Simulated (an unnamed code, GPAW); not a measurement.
**ZnCl2 (model structure): what the settings do to the optical spectrum**

How far do the settings move the optical read-outs of ZnCl2 (model structure)? The structure is a model built here, which may or may not match a known phase. The cell is first relaxed with the unnamed code.

Calculated with GPAW 26.7.0; DFT, LDA, plane-wave PAW (GPAW data sets), scalar-relativistic, RPA, optical limit.

**1. Set-up**

The cell holds 3 atoms: 1 Zn and 2 Cl. Its edges and angles: a = 3.631 Å, b = 3.631 Å, c = 29.289 Å, α = 90.0°, β = 90.0°, γ = 60.0°. All Cd replaced by Zn in a single layer of CdCl2. Vacuum lies along c. The height across the vacuum is the one that the program set for its solve, not the one typed.

**2. Relaxation**

The structure was built or cut out here, so it is relaxed before any spectrum is computed.

This step: DFT, LDA, plane-wave PAW, default files, scalar-relativistic, relaxation (unnamed code).

input.yaml

```yaml
crystal:
  lattice:
    - [3.630948274, 0.0, 0.0]
    - [1.815474137, 3.1444934452, 0.0]
    - [0.0, 0.0, 18.91]
  atoms:
    - { symbol: Zn, position: [0.6666666667, 0.6666666667, 0.5] }
    - { symbol: Cl, position: [0.0, 0.0, 0.5725656] }
    - { symbol: Cl, position: [0.3333333333, 0.3333333333, 0.4274344] }
  periodic: [true, true, false]
kpoints:
  mp_grid: { grid: [7, 7, 1] }
scf:
  occupations: { method: fermi_dirac, width: 0.05 }
hamiltonian:
  xc: lda
output:
  forces: true
  stress: true
  write_density: true
  write_potential: true
  elf: true
  volumetric_format: npy
relax:
  f_tol: 0.02
  max_steps: 50
  cell: {}
```

The run is started by

```console
$ dft run input.yaml --threads 1 --pin off --max-ram 4096MiB --backend cpu --events-out ev --progress --plain --runs-dir out
```

Numbers of over 12 decimals in the logs are rounded to 6 here.

The log of the run:

```text
[...]
F+E_penalty+E_count = -5337.58845569 eV   max|allowed force component| = 1.723e-4 eV/Å   (the final SCF, on the basis selected at the relaxed cell)
  cell:  # Å, volume = 305.6980 Å³
    - [3.471600, 0, 0]
    - [1.735800, 3.006494, 0]
    - [0, 0, 29.288861984]
  atoms:
    - { symbol: Zn, position: [0.666667, 0.666667, 0.322819] }
    - { symbol: Cl, position: [-2.4609171619772584e-19, 0, 0.368846] }
    - { symbol: Cl, position: [0.333333, 0.333333, 0.276792] }
[key lines of the parts left out:]
SCF converged after 7 iterations
Free energy (F): -5337.588456 eV
Fermi energy:    -5.485360 eV
P = ½ c Tr σ = -0.0048 N/m
```

Elapsed: 14 s, on 1 thread of Arm Neoverse V2, shared host; peak memory 0.43 GiB.

With the open boundary the program solves in a cell lengthened to 29.3 Å along the normal; volumes below are of that cell.

Step by step:

| step | energy less that of the first step (eV) | largest force component (eV/Å) | volume (Å³) |
| --- | --- | --- | --- |
| 1 | 0.0000 | 0.6435 | 334.41 |
| 2 | -0.1115 | 0.0384 | 322.92 |
| 3 | -0.1410 | 0.1204 | 308.89 |
| 4 | -0.1439 | 0.0220 | 305.90 |
| 5 | -0.1439 | 0.0003 | 305.70 |
| 6* | -0.1430 | 0.0002 | 305.70 |

Relaxation steps marked * repeat the geometry before them on a plane-wave basis chosen anew for their cell, so energy and pressure can jump there.

The run keeps the 12 symmetry operations that it works with, so distortions that break them were not tested.

| cell as run | before | after | change |
| --- | --- | --- | --- |
| a (Å) | 3.631 | 3.472 | -4.4 % |
| b (Å) | 3.631 | 3.472 | -4.4 % |

The atoms that moved most (Å, along periodic axes as changes of fractional coordinates times the final cell, across vacuum about the mean position):

| atom | dx | dy | dz | length |
| --- | --- | --- | --- | --- |
| Cl3 | 0.000 | 0.000 | 0.024 | 0.024 |
| Cl2 | 0.000 | 0.000 | -0.024 | 0.024 |

The relaxed structure:

```cif
data_structure
_symmetry_space_group_name_H-M 'P 1'
_symmetry_Int_Tables_number 1
_cell_length_a 3.4716
_cell_length_b 3.4716
_cell_length_c 29.2889
_cell_angle_alpha 90.000
_cell_angle_beta 90.000
_cell_angle_gamma 60.000
_cell_volume 305.70
loop_
_atom_site_label
_atom_site_type_symbol
_atom_site_fract_x
_atom_site_fract_y
_atom_site_fract_z
_atom_site_occupancy
Zn1 Zn 0.66667 0.66667 0.32282 1
Cl2 Cl 0.00000 0.00000 0.36885 1
Cl3 Cl 0.33333 0.33333 0.27679 1
```

The relaxation ends with a largest force component of 1.7e-4 eV/Å.

**3. Ground state**

First the ground state: is it a metal or has it a gap?

This step: DFT, LDA, plane-wave PAW (GPAW data sets), scalar-relativistic, ground state (GPAW 26.7.0).

The cell differs from the one that the last finished run ended in (c 29.289 → 18.910 Å).

gs.py

```python
from ase import Atoms
from ase.dft.bandgap import bandgap
from gpaw import GPAW, PW, FermiDirac

atoms = Atoms(['Zn', 'Cl', 'Cl'],
              cell=[[3.471600225304, 0.000000000029, 0.000000000000],
                    [1.735800112627, 3.006493986911, 0.000000000000],
                    [0.000000000000, 0.000000000000, 18.910000000000]],
              scaled_positions=[[0.666666666667, 0.666666666667, 0.500000000000],
                                [1.000000000000, 1.000000000000, 0.571288759800],
                                [0.333333333333, 0.333333333333, 0.428711240200]],
              pbc=[True, True, False])
atoms.calc = GPAW(mode=PW(450), xc='LDA', kpts={'size': (7, 7, 1), 'gamma': True},
                  occupations=FermiDirac(0.05), maxiter=150, txt='gs.txt')
print('energy (eV)', atoms.get_potential_energy())
print('Fermi level (eV)', atoms.calc.get_fermi_level())
print('valence electrons', atoms.calc.get_number_of_electrons())
print('gap (eV)', bandgap(atoms.calc, output=None)[0])
print('direct gap (eV)', bandgap(atoms.calc, direct=True, output=None)[0])
atoms.calc.write('gs.gpw')
```

The run is started by

```console
$ OMP_NUM_THREADS=1 python gs.py
```

The log of the run:

```text
__  _  _
 | _ |_)|_||  |
 |__||  | ||/\| - 26.7.0

Versions:
  Python: 3.12.14
  ASE:    3.29.0
  Numpy:  2.5.5
  Scipy:  1.18.1
  Libxc:  7.0.0

Input parameters:
  mode=PW(ecut=450.000000),
  kpts=MonkhorstPack(size=(7, 7, 1), gamma=True),
  maxiter=150,
  occupations=Occupations(name='fermi-dirac', width=0.05, fixmagmom=False),
  xc=XC(name='LDA')

Diagonalizing LCAO Hamiltonian
Converting LCAO to pw mode

[...]
|          6 |        -9.665 |     2.000 |
[...]
|         15 |         2.650 |     0.000 |
|         16 |         3.477 |     0.000 |

Gap: 4.653 eV
Transition (v -> c):
  (s=0, k=0, n=12, [0.00, 0.00, 0.00]) -> (s=0, k=0, n=13, [0.00, 0.00, 0.00])
No difference between direct/indirect transitions
vacuum-level: 2.966  # V

--- standard output ---
energy (eV) -9.673459
Fermi level (eV) -2.157030
valence electrons 26.0
gap (eV) 4.652802
direct gap (eV) 4.652802
[key lines of the parts left out:]
Converged in 10 steps
Free energy:      -9.673459
dipole moment: (-19.275188, -11.128535, 0.000022)  # |e|*Ang
```

Numbers from this step:

- energy: -9.673 eV
- Fermi energy: -2.157 eV
- gap on the k-mesh: 4.653 eV
- direct gap on the mesh: 4.653 eV
- electrons: 26

There is a gap, 4.65 eV on this mesh (points off the mesh can give less), so no carriers' term is needed.

**4. Bands for the response**

At the fixed density, many empty bands are solved on the mesh of the response, since the spectrum sums over them.

This step: DFT, LDA, plane-wave PAW (GPAW data sets), scalar-relativistic, bands at fixed density (GPAW 26.7.0).

nscf.py

```python
from ase.dft.bandgap import bandgap
from gpaw import GPAW, FermiDirac

calc = GPAW('gs.gpw').fixed_density(kpts={'size': (24, 24, 1), 'gamma': True}, nbands=54, convergence={'bands': 48},
                                    occupations=FermiDirac(0.001), txt='nscf.txt')
print('gap (eV)', bandgap(calc, output=None)[0])
print('direct gap (eV)', bandgap(calc, direct=True, output=None)[0])
print('top band over the Fermi level (eV)', min(calc.get_eigenvalues(kpt=k)[47] for k in range(len(calc.get_ibz_k_points()))) - calc.get_fermi_level())
calc.write('full.gpw', mode='all')
```

The run is started by

```console
$ OMP_NUM_THREADS=1 python nscf.py
```

The log of the run:

```text
Diagonalizing LCAO Hamiltonian
Converting LCAO to pw mode
convergence criteria:
- Maximum integral of absolute [eigenst]ate change: 4e-08 eV^2 / valence electron
maximum number of iterations: 150

SCF iterations
|iter     |      energy | eigst |  dens |
|iter:   1||             | +3.61 |       |
|iter:   2||             | +2.42 |       |
|iter:   3||             | +1.94 |       |
[...]
|iter:  18||             | -6.74 |       |
|iter:  19||             | -7.13 |       |
|iter:  20||             | -7.57c|       |
SCF steps: 20
  __  _  _
 | _ |_)|_||  |
 |__||  | ||/\| - 26.7.0

Versions:
  Python: 3.12.14
  ASE:    3.29.0
  Numpy:  2.5.5
  Scipy:  1.18.1
  Libxc:  7.0.0

Input parameters:
  mode=PW(ecut=450.000000),
  convergence={'bands': 48},
  gpts=array([18, 18, 96]),
  kpts=MonkhorstPack(size=(24, 24, 1), gamma=True),
  maxiter=150,
  nbands=54,
  occupations=Occupations(name='fermi-dirac', width=0.001, fixmagmom=False),
  parallel={},
  xc=XC(name='LDA')

--- standard output ---
gap (eV) 4.584044
direct gap (eV) 4.652802
top band over the Fermi level (eV) 18.174034
```

Numbers from this step:

* gap on the k-mesh: 4.584 eV

**5. Dielectric function, RPA**

Local fields let the induced charge screen the field inside the cell, which as a rule lowers ε, most along directions where the density is uneven.

This step: DFT, LDA, plane-wave PAW (GPAW data sets), scalar-relativistic, RPA, optical limit (GPAW 26.7.0).

df.py

```python
from gpaw.response.df import DielectricFunction

df = DielectricFunction('full.gpw', frequencies={'type': 'nonlinear', 'domega0': 0.03, 'omega2': 8},
                        ecut=80,
                        eta=0.15,
                        nbands=48,
                        truncation='2D',
                        txt='df.txt')
for direction in ['x', 'z']:
    df.get_polarizability(xc='RPA', direction=direction, filename=f'df_{direction}.csv')
```

The run is started by

```console
$ OMP_NUM_THREADS=1 python df.py
```

The log of the run:

```text
Using integrator: PointIntegrator
NonLinearFrequencyDescriptor(from 0.000 to 38.846 eV, 431 points)
Nonperiodic BCs:  [False False  True]
Using integrator: PointIntegrator
NonLinearFrequencyDescriptor(from 0.000 to 38.846 eV, 431 points)
Nonperiodic BCs:  [False False  True]

Calculating chi0 body with:
    Ground state adapter containing:
    Number of spins: 1
    Number of kpoints: 576
    Number of irreducible kpoints: 61
    Number of completely occupied states: 13
    Number of partially occupied states: 13

    Linear response parametrization:
    q_c: [0.0, 0.0, 0.0]
[...]
Calculating chi0 optical extensions with:
    Ground state adapter containing:
    Number of spins: 1
    Number of kpoints: 576
    Number of irreducible kpoints: 61
    Number of completely occupied states: 13
    Number of partially occupied states: 13

    Linear response parametrization:
    Number of frequency points: 431
    Planewave cutoff: 80.0
    Number of bands: 48
    Number of planewaves: 345
    Broadening (eta): 0.15
Integrating chi0 head and wings.

Symmetries of q_c:
    Direct symmetries (Uq -> q): 6
    Indirect symmetries (TUq -> q): 6
In total 12 allowed symmetries.

61 groups of equivalent kpoints. 89.409722% reduction.

Integral kind: spectral function wings
```

Numbers from this step:

* static polarisability along x: 1.264 Å
* strongest absorbance peak: 7.407 eV
* peak absorbance: 14.79 %

The absorbance of the free sheet, E ∥ x has structure finer than the step of the table below, so its rows give means over 0.5 eV, whole bins alone (the curve runs from 0 to 15.0 eV). Peaks (eV: height): 7.38: 14.7, 10.59: 11.1.

Values under the direct gap are tails of Lorentzian lines. Absorbance of the free sheet, E ∥ x against photon energy; means over each step:

| photon energy (eV) | absorbance of the free sheet, E ∥ x (%) |
| --- | --- |
| 0.5 | 9.7e-4 |
| 1.0 | 0.00377 |
| 1.5 | 0.00882 |
| 2.0 | 0.0168 |
| 2.5 | 0.0291 |
| 3.0 | 0.0481 |
| 3.5 | 0.0793 |
| 4.0 | 0.137 |
| 4.5 | 0.290 |
| 5.0 | 1.08 |
| 5.5 | 2.74 |
| 6.0 | 3.90 |
| 6.5 | 8.08 |
| 7.0 | 10.9 |
| 7.5 | 13.8 |
| 8.0 | 10.8 |
| 8.5 | 9.51 |
| 9.0 | 9.32 |
| 9.5 | 8.90 |
| 10.0 | 8.09 |
| 10.5 | 10.4 |
| 11.0 | 9.04 |
| 11.5 | 9.16 |
| 12.0 | 8.18 |
| 12.5 | 8.04 |
| 13.0 | 7.41 |
| 13.5 | 7.33 |
| 14.0 | 6.51 |
| 14.5 | 5.85 |

**6. Broadening, 0.3 eV**

Only the lines' width or shape changes, not the transitions.

df.py

```python
from gpaw.response.df import DielectricFunction

df = DielectricFunction('full.gpw', frequencies={'type': 'nonlinear', 'domega0': 0.03, 'omega2': 8},
                        ecut=80,
                        eta=0.3,
                        nbands=48,
                        truncation='2D',
                        txt='df.txt')
for direction in ['x']:
    df.get_polarizability(xc='RPA', direction=direction, filename=f'df_{direction}.csv')
```

The run is started by

```console
$ OMP_NUM_THREADS=1 python df.py
```

The log of the run:

```text
Using integrator: PointIntegrator
NonLinearFrequencyDescriptor(from 0.000 to 38.846 eV, 431 points)
Nonperiodic BCs:  [False False  True]
Using integrator: PointIntegrator
NonLinearFrequencyDescriptor(from 0.000 to 38.846 eV, 431 points)
Nonperiodic BCs:  [False False  True]

Calculating chi0 body with:
    Ground state adapter containing:
    Number of spins: 1
    Number of kpoints: 576
    Number of irreducible kpoints: 61
    Number of completely occupied states: 13
    Number of partially occupied states: 13

    Linear response parametrization:
    q_c: [0.0, 0.0, 0.0]
[...]
Calculating chi0 optical extensions with:
    Ground state adapter containing:
    Number of spins: 1
    Number of kpoints: 576
    Number of irreducible kpoints: 61
    Number of completely occupied states: 13
    Number of partially occupied states: 13

    Linear response parametrization:
    Number of frequency points: 431
    Planewave cutoff: 80.0
    Number of bands: 48
    Number of planewaves: 345
    Broadening (eta): 0.3
Integrating chi0 head and wings.

Symmetries of q_c:
    Direct symmetries (Uq -> q): 6
    Indirect symmetries (TUq -> q): 6
In total 12 allowed symmetries.

61 groups of equivalent kpoints. 89.409722% reduction.

Integral kind: spectral function wings
```

Numbers from this step:

| Quantity | Value |
| --- | --- |
| static polarisability along x | 1.263 Å |
| strongest absorbance peak | 7.455 eV |
| peak absorbance | 12.54 % |

The absorbance of the free sheet has structure finer than the step of the table below, so its rows give means over 0.5 eV, whole bins alone (the curve runs from 0 to 15.0 eV). Peaks (eV: height): base run 7.38: 14.7, 10.59: 11.1; broadening, 0.3 eV 7.44: 12.5, 10.59: 9.99.

The runs together. The absorbance of the free sheet by photon energy; means over each step:

| photon energy (eV) | base run (%) | broadening, 0.3 eV (%) |
| --- | --- | --- |
| 0.5 | 9.7e-4 | 0.00194 |
| 1.0 | 0.00377 | 0.00752 |
| 1.5 | 0.00882 | 0.0176 |
| 2.0 | 0.0168 | 0.0335 |
| 2.5 | 0.0291 | 0.0579 |
| 3.0 | 0.0481 | 0.0956 |
| 3.5 | 0.0793 | 0.157 |
| 4.0 | 0.137 | 0.268 |
| 4.5 | 0.290 | 0.528 |
| 5.0 | 1.08 | 1.34 |
| 5.5 | 2.74 | 2.76 |
| 6.0 | 3.90 | 4.24 |
| 6.5 | 8.08 | 7.55 |
| 7.0 | 10.9 | 10.4 |
| 7.5 | 13.8 | 12.2 |
| 8.0 | 10.8 | 10.6 |
| 8.5 | 9.51 | 9.47 |
| 9.0 | 9.32 | 9.20 |
| 9.5 | 8.90 | 8.82 |
| 10.0 | 8.09 | 8.45 |
| 10.5 | 10.4 | 9.70 |
| 11.0 | 9.04 | 9.10 |
| 11.5 | 9.16 | 8.86 |
| 12.0 | 8.18 | 8.23 |
| 12.5 | 8.04 | 7.90 |
| 13.0 | 7.41 | 7.45 |
| 13.5 | 7.33 | 7.20 |
| 14.0 | 6.51 | 6.54 |
| 14.5 | 5.85 | 5.98 |

The static polarisability stays at 1.26 Å and the strongest peak goes from 7.41 to 7.45 eV.

**7. Fewer bands**

Transitions reach only as high as the empty bands summed, and the bands left out also lower the static response.

df.py: that of step 6 with these lines changed.

```diff
@@ -4,4 +4,4 @@
                         ecut=80,
-                        eta=0.3,
-                        nbands=48,
+                        eta=0.15,
+                        nbands=24,
                         truncation='2D',
```

The run is started by

```console
$ OMP_NUM_THREADS=1 python df.py
```

The log of the run:

```text
Using integrator: PointIntegrator
NonLinearFrequencyDescriptor(from 0.000 to 27.822 eV, 381 points)
Nonperiodic BCs:  [False False  True]
Using integrator: PointIntegrator
NonLinearFrequencyDescriptor(from 0.000 to 27.822 eV, 381 points)
Nonperiodic BCs:  [False False  True]

Calculating chi0 body with:
    Ground state adapter containing:
    Number of spins: 1
    Number of kpoints: 576
    Number of irreducible kpoints: 61
    Number of completely occupied states: 13
    Number of partially occupied states: 13

    Linear response parametrization:
    q_c: [0.0, 0.0, 0.0]
[...]
Calculating chi0 optical extensions with:
    Ground state adapter containing:
    Number of spins: 1
    Number of kpoints: 576
    Number of irreducible kpoints: 61
    Number of completely occupied states: 13
    Number of partially occupied states: 13

    Linear response parametrization:
    Number of frequency points: 381
    Planewave cutoff: 80.0
    Number of bands: 24
    Number of planewaves: 345
    Broadening (eta): 0.15
Integrating chi0 head and wings.

Symmetries of q_c:
    Direct symmetries (Uq -> q): 6
    Indirect symmetries (TUq -> q): 6
In total 12 allowed symmetries.

61 groups of equivalent kpoints. 89.409722% reduction.

Integral kind: spectral function wings
```

This step gave:

* static polarisability along x: 1.217 Å

The runs together. The absorbance of the free sheet by photon energy; read off at these points:

| photon energy (eV) | base run (%) | fewer bands (%) |
| --- | --- | --- |
| 0.00 | 0 | 0 |
| 0.50 | 8.9e-4 | 8.9e-4 |
| 1.00 | 0.00368 | 0.00368 |
| 1.50 | 0.00870 | 0.00871 |
| 2.00 | 0.0167 | 0.0167 |
| 2.50 | 0.0288 | 0.0288 |
| 3.00 | 0.0476 | 0.0476 |
| 3.50 | 0.0783 | 0.0782 |
| 4.00 | 0.134 | 0.134 |
| 4.50 | 0.271 | 0.270 |
| 5.00 | 0.959 | 0.952 |
| 5.50 | 2.79 | 2.77 |
| 6.00 | 3.83 | - |
| 6.50 | 8.11 | - |
| 7.00 | 10.2 | - |
| 7.38 | 14.7 | - |
| 7.50 | 14.3 | - |
| 8.00 | 10.5 | - |
| 8.50 | 9.41 | - |
| 9.00 | 9.18 | - |
| 9.22 | 9.99 | - |
| 9.50 | 8.91 | - |
| 10.00 | 7.85 | - |
| 10.50 | 10.8 | - |
| 10.59 | 11.1 | - |
| 11.00 | 8.79 | - |
| 11.50 | 9.43 | - |
| 12.00 | 8.08 | - |
| 12.50 | 8.23 | - |
| 13.00 | 7.31 | - |
| 13.50 | 7.42 | - |
| 14.00 | 6.56 | - |
| 14.50 | 5.80 | - |

The static polarisability goes from 1.26 to 1.22 Å.

**8. A changed input**

In this try the input is made faulty on purpose, to show what that does.

df.py: that of step 7 with these lines changed.

```diff
@@ -5,3 +5,3 @@
                         eta=0.15,
-                        nbands=24,
+                        nbands=108,
                         truncation='2D',
```

The run is started by

```console
$ OMP_NUM_THREADS=1 python df.py
```

The log of the run:

```text

--- standard output ---
[traceback left out]
AssertionError: (108, 54)
```

The run ended with an error.

The fault put into the input: more bands than the ground-state file holds.

The cure is to go back to the base run's input.

(Part 1 of 2 ends here.)

[Machine, clock and banner lines and Python warnings are left out of the logs.]

[Logs are printed without paths, hosts, clocks, repeated set-up lines and the standing remarks that a program may print on its own settings, such as how far it seeks lower states.]

[Hosts, paths, dates, database ids (printed as entryN), source tags and the programs' standing remarks are cut or masked in the printed files.]
